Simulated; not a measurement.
# Where Li_i (8-fold void) puts its levels in the gap of LiF (Fm-3m)

Charge states of Li_i (8-fold void) in LiF (Fm-3m), set against the band edges. Model: a cell of 54 host atoms with 1 Li put in.

Main program and level: unnamed code; place-levels on HSE06 runs: charge-transition levels and formation energies with image-charge correction and potential alignment at the atomic sites; PAW set soft_1.

### Step 1. Starting point

The cell holds 55 atoms: 28 Li and 27 F. Its edges and angles: a = 8.499 Å, b = 8.499 Å, c = 8.499 Å, α = 60.0°, β = 60.0°, γ = 60.0°. It derives from LiF (space group Fm-3m). Nearest the centre at fractional (0.083, 0.750, 0.750): Li55 at 0.00 Å, Li17 at 1.73 Å, F54 at 1.73 Å, F16 at 1.73 Å, F12 at 1.73 Å, Li5 at 1.73 Å, Li13 at 1.73 Å, Li35 at 1.73 Å.

Coordinates:

```xyz
55
Lattice="0.0000 6.0099 6.0099 6.0099 0.0000 6.0099 6.0099 6.0099 0.0000" Properties=species:S:1:pos:R:3 pbc="T T T"
Li    0.0000    0.0000    0.0000
F     2.0033    2.0033    2.0033
Li    2.0033    2.0033    0.0000
F     4.0066    4.0066    2.0033
Li    4.0066    4.0066    0.0000
F     6.0099    6.0099    2.0033
Li    2.0033    0.0000    2.0033
F     4.0066    2.0033    4.0066
Li    4.0066    2.0033    2.0033
F     6.0099    4.0066    4.0066
Li    6.0099    4.0066    2.0033
F     8.0132    6.0099    4.0066
Li    4.0066    0.0000    4.0066
F     6.0099    2.0033    6.0099
Li    6.0099    2.0033    4.0066
F     8.0132    4.0066    6.0099
Li    8.0132    4.0066    4.0066
F    10.0165    6.0099    6.0099
Li    0.0000    2.0033    2.0033
F     2.0033    4.0066    4.0066
Li    2.0033    4.0066    2.0033
F     4.0066    6.0099    4.0066
Li    4.0066    6.0099    2.0033
F     6.0099    8.0132    4.0066
Li    2.0033    2.0033    4.0066
F     4.0066    4.0066    6.0099
Li    4.0066    4.0066    4.0066
F     6.0099    6.0099    6.0099
Li    6.0099    6.0099    4.0066
F     8.0132    8.0132    6.0099
Li    4.0066    2.0033    6.0099
F     6.0099    4.0066    8.0132
Li    6.0099    4.0066    6.0099
F     8.0132    6.0099    8.0132
Li    8.0132    6.0099    6.0099
F    10.0165    8.0132    8.0132
Li    0.0000    4.0066    4.0066
F     2.0033    6.0099    6.0099
Li    2.0033    6.0099    4.0066
F     4.0066    8.0132    6.0099
Li    4.0066    8.0132    4.0066
F     6.0099   10.0165    6.0099
Li    2.0033    4.0066    6.0099
F     4.0066    6.0099    8.0132
Li    4.0066    6.0099    6.0099
F     6.0099    8.0132    8.0132
Li    6.0099    8.0132    6.0099
F     8.0132   10.0165    8.0132
Li    4.0066    4.0066    8.0132
F     6.0099    6.0099   10.0165
Li    6.0099    6.0099    8.0132
F     8.0132    8.0132   10.0165
Li    8.0132    8.0132    8.0132
F    10.0165   10.0165   10.0165
Li    9.0148    5.0082    5.0082
```

The host's dielectric constants go in as inputs: 2.09 for the electrons alone, 9.46 with the ions, from a response run on this crystal (DFPT, PBEsol) at that run's own cell.

The cell's shortest repeat is 8.5 Å.

### Step 2. The runs of each charge state

Levels follow from differences of total energies between charge states, each relaxed by itself.

Random displacements of about 0.05 Å break the site symmetry at the start, so that the relaxation can reach a distorted minimum if there is one. Forces are taken at one point at (¼, ¼, ¼). The cell holds 1 electron more than the neutral one, with a uniform background that keeps it neutral on the whole.

One state's input; the others differ in charge, spin, start and seed, and in occupations where the table says so.

qm1.relax/input.yaml reads:

```yaml
crystal:
  lattice:
    - [0.0, 2.00329385, 2.00329385]
    - [2.00329385, 0.0, 2.00329385]
    - [2.00329385, 2.00329385, 0.0]
  atoms:
    - { symbol: Li, position: [0.0, 0.0, 0.0] }
    - { symbol: F, position: [0.5, 0.5, 0.5] }
  supercell: [3, 3, 3]
  defects: [{ interstitial: { symbol: Li, position: [0.083333, 0.75, 0.75] } }]
total_charge: -1
basis:
  ecutwfc: 420
  xc_grid: 2
hamiltonian:
  xc: pbesol
  pseudopotentials: { kind: paw, paw: { folder: soft_1 }, xc_functional: pbe }
kpoints:
  mp_grid: { grid: [1, 1, 1], shift: [0.25, 0.25, 0.25] }
scf:
  occupations: { method: fixed }
  max_iter: 60
output:
  forces: true
  charged_corrections:
    epsilon: 2.09
    static_epsilon: 9.46
    defect_position: [0.083333, 0.75, 0.75]
relax:
  f_tol: 0.02
  max_steps: 60
  random_displacement: { amplitude: 0.05, seed: 2152 }
checkpoint:
  write: "../qm1.relax.run"
  compress: false
  write_wavefunctions: true
  write_every: 100000
```

Launch:

```bash
$ dft run input.yaml --threads 4 --pin off --max-ram 14131MiB --backend cpu --events-out ev --progress --plain --runs-dir out
```

Exact exchange opens the gap and lessens the self-interaction that spreads bound carriers; this run is a single point that starts from the saved hybrid relaxation.

The run of this state that the levels use, under HSE06:

qm1.hybq/input.yaml reads:

```yaml
crystal:
  checkpoint: "../qm1.hrelax.run"
  host: checkpoint
total_charge: -1
basis:
  ecutwfc: 420
  xc_grid: 2
hamiltonian:
  xc: hse06
  pseudopotentials: { kind: paw, paw: { folder: soft_1 } }
kpoints:
  mp_grid: { grid: [1, 1, 1], shift: [0.25, 0.25, 0.25] }
scf:
  occupations: { method: fixed }
  max_iter: 60
output:
  forces: true
  charged_corrections:
    epsilon: 2.09
    static_epsilon: 9.46
    defect_position: [0.083333, 0.75, 0.75]
  eigenvalues: true
checkpoint:
  read: "../qm1.hrelax.run"
  write: "../qm1.hybq.run"
  compress: false
  write_wavefunctions: false
  write_every: 100000
```

Relaxations under PBEsol at one point at (¼, ¼, ¼); times on 4 threads of Arm Neoverse V1, shared host:

| charge | moment (μB) | occupations | outcome | steps | largest displacement against the far atoms (Å) | time |
| --- | --- | --- | --- | --- | --- | --- |
| −1 | 0 | fixed | converged | 17 | 1.05 | 62 s |
| 0 | 1 | fixed | converged | 6 | 0.40 | 40 s |
| +1 | 0 | fixed | converged | 6 | 0.37 | 20 s |

Relaxations under HSE06 at the zone centre alone; times on 4 threads of Arm Neoverse V1, shared host:

```csv
charge,moment (μB),occupations,outcome,steps,largest displacement against the far atoms (Å),time
−1,0,fixed,converged,3,1.06,80 s
0,1,fixed,converged,1,0.40,64 s
+1,0,fixed,converged,2,0.38,49 s
```

Single points under HSE06 at one point at (¼, ¼, ¼); times on 4 threads of Arm Neoverse V1, shared host:

| charge | moment (μB) | occupations | outcome | time |
| --- | --- | --- | --- | --- |
| −1 | 0 | fixed | converged | 76 s |
| 0 | 1 | fixed | converged | 3 min |
| +1 | 0 | fixed | converged | 72 s |

Distances (Å) from Li55 to the nearest atoms after relaxation with HSE06:

```
charge  moment (μB)      1.      2.      3.       4.       5.       6.
    −1            0  F 1.79  F 1.79  F 1.79  Li 2.16  Li 2.21  Li 2.21
     0            1  F 1.75  F 1.75  F 1.75   F 1.75  Li 2.12  Li 2.12
    +1            0  F 1.73  F 1.73  F 1.73   F 1.73  Li 2.10  Li 2.10
```

### Step 3. Placing the levels, HSE06, the zone centre alone

Exact exchange opens the gap and lessens the self-interaction that spreads bound carriers; this run is a single point that starts from the saved hybrid relaxation.

qm1.hyb/input.yaml, as its differences from qm1.hybq/input.yaml of step 2:

```diff
@@ -11,3 +11,3 @@
 kpoints:
-  mp_grid: { grid: [1, 1, 1], shift: [0.25, 0.25, 0.25] }
+  mp_grid: { grid: [1, 1, 1] }
 scf:
@@ -22,5 +22,7 @@
   eigenvalues: true
+  eigenstates: { localisation: true }
+  populations: true
 checkpoint:
   read: "../qm1.hrelax.run"
-  write: "../qm1.hybq.run"
+  write: "../qm1.hyb.run"
   compress: false
```

Wall time 26 s (4 threads of Arm Neoverse V1, shared host); peak memory 0.96 GiB; 91 s of CPU time.

levels.hyb.yaml reads:

```yaml
host:
  run: host.hyb.run
states: [qm1.hyb.run, q0_M1.hyb.run, qp1.hyb.run]
geometry_from:
  qm1.hyb.run: qm1.hrelax.run
  q0_M1.hyb.run: q0_M1.hrelax.run
  qp1.hyb.run: qp1.hrelax.run
chemical_potentials:
  Li:
    energy: -204.741203
    dataset: <sha256 of the dataset>
```

Launch:

```bash
$ dft place-levels levels.hyb.yaml -- --threads 4 --pin off --max-ram 14131MiB
```

Numbers of over 12 decimals in the logs are rounded to 6 here.

Log:

```text
(+1/0) 10.879 eV above the valence edge, 0.679 eV under the conduction edge; not on the lower envelope
(0/-1) 10.403 eV above the valence edge, 1.155 eV under the conduction edge; not on the lower envelope
(+1/-1) 10.641 eV above the valence edge, 0.917 eV under the conduction edge: charges between them are lowest nowhere
formation energy of charge +1: -5.506 eV with the Fermi level at the valence edge
formation energy of charge 0: +5.374 eV with the Fermi level at the valence edge
formation energy of charge -1: +15.777 eV with the Fermi level at the valence edge
  edges by hse06, gap 11.559 eV; the host is sampled to repeats of 8.50 Å
[... the lines on each state left out ...]
```

Run time: 0.19 s. Hardware: 4 threads.

Under HSE06 the gap is 11.56 eV, (+1/0) 10.88, (0/−1) 10.40 eV; the steps are inverted, so the lowest state changes at (+1/−1) 10.64 eV.

### Step 4. place-levels, HSE06, one point at (¼, ¼, ¼)

A charged cell interacts with its images and the background, and its potential has another zero than the host's. place-levels removes the first by a point-charge model, screened by the static dielectric constant since the ions have relaxed around the charge, and the second by comparing potentials at atoms far from the defect.

The host is a run of the defect-free crystal in the same cutoffs, grids and k-points, so that basis and sampling errors cancel in part in the differences. The host is run in a cell of 2 atoms on a matching mesh. Its band edges are searched through the zone by a band path, so the gap is smaller than, or equal to, that on the mesh. Chemical potentials are energies per atom of Li (bcc), run with the same functional and cutoff.

levels.hybq.yaml reads:

```yaml
host:
  run: host.hybq.run
states: [qm1.hybq.run, q0_M1.hybq.run, qp1.hybq.run]
geometry_from:
  qm1.hybq.run: qm1.hrelax.run
  q0_M1.hybq.run: q0_M1.hrelax.run
  qp1.hybq.run: qp1.hrelax.run
chemical_potentials:
  Li:
    energy: -204.741203
    dataset: <sha256 of the dataset>
```

Launch:

```bash
$ dft place-levels levels.hybq.yaml -- --threads 4 --pin off --max-ram 14131MiB
```

Log:

```text
[... repeated set-up lines and file paths are left out, and long positions are rounded to six places ...]
[...]
formation energy of charge +1: -5.501 eV with the Fermi level at the valence edge
formation energy of charge 0: +5.575 eV with the Fermi level at the valence edge
formation energy of charge -1: +15.908 eV with the Fermi level at the valence edge
  edges by hse06, gap 11.551 eV; the host is sampled to repeats of 8.50 Å
  the defect's cells are sampled to repeats of 8.50 Å, like sampling
  charge +1: -27644.6357 eV with its correction of +0.464 eV, at epsilon 9.46, aligned at sites: +0.1735 eV, mean over 22 atomic sites at or beyond 4.25 Å from the defect at [0.0833, 0.7500, 0.7500], with +0.000000 for the charge's moments and without [...]
  charge 0: +0.000 eV for its dipole among its images, +0.000 omitted
  charge -1: -27624.4647 eV with its correction of +0.171 eV, at epsilon 9.46, aligned at sites: +0.1197 eV, mean over 22 atomic sites at or beyond 4.25 Å from the defect at [0.0833, 0.7500, 0.7500], with +0.000000 for the charge's moments and without [...]
  of the host: (host) hybrid's levels can ripple along a path where its exchange mesh is coarse, and an extremum then takes the crest, of which none of its warnings tells: converge the edges in the exchange mesh (kpoints.mp_grid)
  of states[2] (qp1.hybq.run): how wide its charge is, is not read beside other atoms or cores, and a band state would take no correction. [...]
  of states[1] (q0_M1.hybq.run): gap_may_close_across_zone; stability_check_not_made; of the run under geometry_from: gap_may_close_across_zone; of the run under geometry_from: stability_check_not_made
  of states[0] (qm1.hybq.run): how wide its charge is, is not read beside other atoms or cores, and a band state would take no correction. [...]
```

Run time: 0.18 s. Hardware: 4 threads.

Under HSE06 the gap is 11.55 eV, (+1/0) 11.08, (0/−1) 10.33 eV; the steps are inverted, so the lowest state changes at (+1/−1) 10.70 eV; the stage before (HSE06, at other k-points) gave a gap of 11.56 eV and levels within 0.20 eV of these.

Levels between the charges placed, in eV above the valence top:

```
       gap (eV)  (+1/0)  (0/−1)
HSE06     11.55   11.08   10.33
```

Corrections by state:

| charge | moment (μB) | image terms and alignment (eV) | band filling (eV) | ε used | over the lowest of its charge, as the program ranks them, band filling apart (eV) |
| --- | --- | --- | --- | --- | --- |
| +1 | 0.0 | 0.464 | - | 9.46 | 0.000 |
| 0 | 1.0 | 0.000 | - | - | 0.000 |
| −1 | 0.0 | 0.171 | - | 9.46 | 0.000 |

From the program's caveats on the states, each cut to its opening words:

- charge +1, −1: how wide its charge is, is not read beside other atoms or cores, and a band state would take no correction
- charge +1: its alignment with the host at atomic sites is doubtful: the mean over the far sites moves by -0.0535 eV from their farther parts to their nearer, more than [...]
- charge +1: its displacements don't fall off away from the defect: farther atoms stand 0.013 Å off the host's places
- charge 0 (1 μB): flagged: gap may close across zone
- charge 0 (1 μB): flagged: stability check not made
- charge −1: its alignment with the host at atomic sites is doubtful: a part of the defect, Li at [0.9504, 0.6158, 0.6157], stands 2.79 Å off the defect's place or the [...]
- charge −1: its alignment with the host at atomic sites is doubtful: the mean over the far sites moves by -0.0833 eV from their farther parts to their nearer, more than [...]
- charge −1: its displacements don't fall off away from the defect: farther atoms stand 0.033 Å off the host's places

Chemical potentials of the elements' reference phases, run alike. Formation energies (elemental references), with the Fermi level at the valence top and at the conduction bottom (gap 11.55 eV):

```csv
charge,at valence top (eV),at conduction bottom (eV),correction included (eV)
+1,-5.50,6.05,0.46
0,5.57,5.57,0.00
−1,15.91,4.36,0.17
```

(Fermi level (eV), lowest formation energy (eV)): (0.00, -5.50), (1.05, -4.45), (2.10, -3.40), (3.15, -2.35), (4.20, -1.30), (5.25, -0.25), (6.30, 0.80), (7.35, 1.85), (8.40, 2.90), (9.45, 3.95), (10.50, 5.00), (11.55, 4.36)

### Step 5. Side by side

Levels between neighbouring charges, in eV above each run's own valence top:

|  | gap (eV) | (+1/0) | (0/−1) | CPU time a state at this stage (restarts are quicker than cold starts) |
| --- | --- | --- | --- | --- |
| HSE06, zone centre alone | 11.56 | 10.88 | 10.40 | 2.1 min |
| HSE06, (¼, ¼, ¼) | 11.55 | 11.08 | 10.33 | 6.7 min |

### Step 6. Outcome

* gap of the host: 11.55 eV (HSE06)
* level (plus 1/0): 11.08 eV above the valence top, not a change between lowest states
* level (0/minus 1): 10.33 eV above the valence top, not a change between lowest states
* level (plus 1/minus 1): 10.70 eV above the valence top
* lowest of the charges placed, just above the valence top (0.02 eV): +1
* lowest of the charges placed, just below the conduction bottom (0.02 eV): −1
* lowest formation energy at mid-gap of the charges run, elemental references: 0.27 eV

What this shows: Of the charges placed (−1, 0 and +1), the lowest changes at 10.70 eV (+1/−1) above the valence top, in a gap of 11.55 eV. (+1/−1) passes over charge 0, which lies 0.37 eV above the two there; a lower structure or spin state of it, if missed, would change that. Charges above +1 and below −1 were not placed, so these runs say nothing of levels that involve them. States placed: +1 at 0 μB; 0 at 1 μB; −1 at 0 μB. Other spin states or structures, where not listed, weren't placed. Under HSE06, the change of sampling (the zone centre alone against one point at (¼, ¼, ¼)) moves a level by 0.20 eV, which is the scale of doubt on levels at the coarser sampling. The program doubts the alignment of potentials for at least one state, a sign that the cell is small. Keep in mind: one k-point off the zone centre stands for the whole zone; the images are only 8.5 Å apart; where a gas molecule sets a chemical potential or the host's formation energy, its binding is uncorrected.

[Logs are printed without paths, hosts, clocks, repeated set-up lines and the standing remarks that a program may print on its own settings, such as how far it seeks lower states.]

[Hosts, paths, dates, database ids (printed as entryN), source tags and the programs' standing remarks are cut or masked in the printed files.]

[Where a table of states has a column of steps, it counts the stored structures, which are thinned; the runs took as many ionic steps or more.]

[A defect's name tells the site on which it was built; relaxed atoms can leave that site.]

[For some hosts the program warned that the k-mesh of the response run may be too coarse for force constants and the static dielectric constant; such warnings are not shown here.]
